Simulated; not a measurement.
# AlAs (F-43m): phonon inputs changed, part 3 of 3

Wanted: the effect of changed and faulty phonon settings on AlAs (F-43m).

DFT LDA, scalar-relativistic, plane waves, PAW; PAW set soft_1.

So far, highest frequency on the path or at a solved wavevector (cm⁻¹): step 3 (the dispersion) 394.

## 6. Test: a typed displacement of 0.0005 Å (continued)

Without the LO-TO term. Patterns of degenerate modes are one choice out of their space. Modes at Γ, with each element's share of the kinetic energy:

```csv
mode,frequency (cm⁻¹),symmetry,Al %,As %
1,0.0,acoustic,26,74
2,0.0,acoustic,26,74
3,0.0,acoustic,26,74
4,358.4,T2,74,26
5,358.4,T2,74,26
6,358.4,T2,74,26
```

With finite displacements and a typed displacement of 0.0005 Å in place of linear response, the modes at Γ move by less than 0.1 cm⁻¹.

## 7. Test: spin polarisation on

The change under test: spin polarisation on. A non-magnetic cell should fall back to the same result. Against the base run the input also has no typed dielectric and Born tensors, no q mesh and Gaussian smearing of 0.05 eV.

input.yaml reads:

```yaml
crystal:
  lattice:
    - [0.0, 2.8144366931, 2.8144366931]
    - [2.8144366931, 0.0, 2.8144366931]
    - [2.8144366931, 2.8144366931, 0.0]
  atoms:
    - { symbol: Al, position: [0.0, 0.0, 0.0], spin: 1.0 }
    - { symbol: As, position: [0.25, 0.25, 0.25] }
kpoints:
  mp_grid: { grid: [12, 12, 12] }
hamiltonian:
  xc: lda
  pseudopotentials: { kind: paw, paw: { folder: soft_1 }, xc_functional: pbe }
scf:
  occupations: { method: gaussian, width: 0.05 }
output:
  eigenvalues: true
  populations: true
magnetization:
  spin_polarized: true
phonons:
  method: dfpt
```

On the command line:

```sh
dft run input.yaml --threads 4 --pin off --max-ram 10240MiB --backend cpu --events-out ev --progress --plain --runs-dir out
```

Numbers of over 12 decimals in the logs are rounded to 6 here.

Log:

```text
zone centre: on kpoints.mp_grid the ground state, and the responses unless they are solved on pairs of k-points, stand on 163 of the mesh's 1728 k-points, reduced under 8 symmetry operations, with k and −k counted as one. Each operation leaves every solved displacement unchanged or reverses it
[...]
Crystal: 2 atoms, lattice volume = 44.587 Å³
Basis set: ecut = 420 eV, 893 PW (Γ), exchange–correlation on 54×54×54 points (8 copies of the dense FFT grid, shifted against one another)
Bands: 14, of which v1, the nominal top of the filled ones, is band 9 counted from 1 (8 counted from 0)
Symmetry: 24 space group operations
[...]
k-points: 72 of 1728 (time reversal used)
[...]
Starting moments: Σ|m| = 1 μB on 1 of 2 sites
[...]
SCF 1 converged in 14 iterations: F = -5287.495888 eV  dr2 = 5.19e-14
[...]
Bands: 13, of which v1, the nominal top of the filled ones, is band 9 counted from 1 (8 counted from 0)
k-points: 163 of 1728 (irreducible under 8 space group operations, time reversal used)
[...]
Stability of the state it starts from, as read at its close in the collinear treatment: not read negative (Ritz values of 1 − χ₀K, real part plus size of imaginary part, from 0.79 to 0.81, by its mixing steps under the symmetry group of the SCF that read it); its run was given moments
[...]
SCF iter   4: F=-5287.495888 eV  HF=-5287.495888 eV  |F-HF|=1.82e-12  |Δ(HF+E_count)|=  8.19e-12  Δρ=5.65e-8 (↑5.65e-8 ↓5.65e-8)  dr2=6.00e-12  dr2_m=0.00e0  M=0.000 μB ∫|m|=0.000 μB  ethr=1.00e-12  ⟨swp⟩=5.3  Hψ=7821  notcnv=0
SCF 2 converged in 4 iterations: F = -5287.495888 eV  dr2 = 6.00e-12
[...]
SCF converged after 4 iterations
Magnetization: 0.0000 μB (9.0000 up, 9.0000 down)
Absolute magnetization: 0.0000 μB (∫|ρ↑−ρ↓|)
[...]
Per-site moments (μB) at R_I (Å): [(0.0, 1.005417), (0.0, 1.005417)]
Free energy (F): -5287.495888 eV
[...]
Internal energy: -5287.495888 eV  (E = F + TS)
E sigma→0 (E₀):  -5287.495888 eV
Fermi energy:    6.706436 eV
[...]
--- Band table (eV; the first three rows and the last of 326) ---
  k-point 0 ↑: bands = [... 5 lower, -5.9591, 6.0440, 6.0440, 6.0440, 8.0283, 10.3417, 10.3417, 10.3417]
  k-point 1 ↑: bands = [... 5 lower, -5.8896, 5.2413, 5.9668, 5.9668, 8.5724, 10.4488, 10.4804, 10.4804]
  k-point 2 ↑: bands = [... 5 lower, -5.6872, 3.9069, 5.7786, 5.7786, 8.8268, 10.7800, 10.7800, 11.2211]
  k-point 162 ↓: bands = [... 5 lower, -3.9289, 0.9115, 2.7916, 3.1605, 10.3060, 11.7052, 11.7311, 12.0527]
[...]
ASR residual: 1.229e-4 → 0.000e0 eV/Å²; symmetrization residual: 2.974e-8 eV/Å²
  ASR residual per site (eV/Å²): 5.99e-6 1.23e-4
  Γ frequencies (cm⁻¹): 0.00 0.00 0.00 358.35 358.35 358.35
  non-analytic LO–TO correction: not included (Born effective charges unavailable; polar crystals: no LO–TO splitting at Γ)
--- Löwdin populations: 2 sites ---
  site symbol       q [e]    m [muB]
     0     Al      2.6158     0.0000
     1     As     15.3348     0.0000
  spilling = 0.002744 (of n_electrons = 18.000000)
```

Wall time 14 s (4 threads of Arm Neoverse V2, shared host); peak memory 0.68 GiB; 52 s of CPU time.

This step gave:

```
gap by spin                          : 1.325, 1.325 eV
sum-rule residual before enforcement : 1.23e-4 eV/Å²
```

Without the LO-TO term. Patterns of degenerate modes are one choice out of their space. The modes at Γ (shares of kinetic energy by element, %):

```csv
mode,frequency (cm⁻¹),symmetry,Al %,As %
1,0.0,acoustic,26,74
2,0.0,acoustic,26,74
3,0.0,acoustic,26,74
4,358.4,T2,74,26
5,358.4,T2,74,26
6,358.4,T2,74,26
```

With spin polarisation on the modes at Γ move by less than 0.1 cm⁻¹.

## 8. Results

| Property | Result |
| --- | --- |
| highest optical mode at the zone centre (no LO-TO term), base | 358 cm⁻¹ |
| lowest optical zone-centre mode, base | 358 cm⁻¹ |
| highest optical mode at the zone centre (no LO-TO term), quadrupoles on | 358 cm⁻¹ |
| lowest optical zone-centre mode, quadrupoles on | 358 cm⁻¹ |
| highest optical mode at the zone centre (no LO-TO term), a typed displacement of 0.0005 Å | 358 cm⁻¹ |
| lowest optical zone-centre mode, a typed displacement of 0.0005 Å | 358 cm⁻¹ |
| highest optical mode at the zone centre (no LO-TO term), spin polarisation on | 358 cm⁻¹ |
| lowest optical zone-centre mode, spin polarisation on | 358 cm⁻¹ |

What this shows: Of the tests that ran, the largest move (68.9 cm⁻¹) comes with a smaller cell. With a smaller cell the modes at Γ move by up to 68.9 cm⁻¹, and the result is not to be trusted. With quadrupoles on the modes at Γ move by less than 0.1 cm⁻¹. With finite displacements and a typed displacement of 0.0005 Å in place of linear response, the modes at Γ move by less than 0.1 cm⁻¹. With spin polarisation on the modes at Γ move by less than 0.1 cm⁻¹. With the field response the log warns that the k mesh is coarse for the force constants too, so the frequencies may not be converged. The program warns that the interpolation holds no quadrupole term, so branches close to Γ can be off in this crystal. In at least one run the field response is not settled by the k meshes in reach, so its dielectric tensor, Born charges and longitudinal modes are rough. The PAW files were made for PBE and serve the other functionals too. These are harmonic frequencies at zero temperature: anharmonic shifts, linewidths and thermal expansion are left out.

[Logs are printed without paths, hosts, clocks, repeated set-up lines and the standing remarks that a program may print on its own settings, such as how far it seeks lower states.]

[Hosts, paths, dates, database ids (printed as entryN), source tags and the programs' standing remarks are cut or masked in the printed files.]
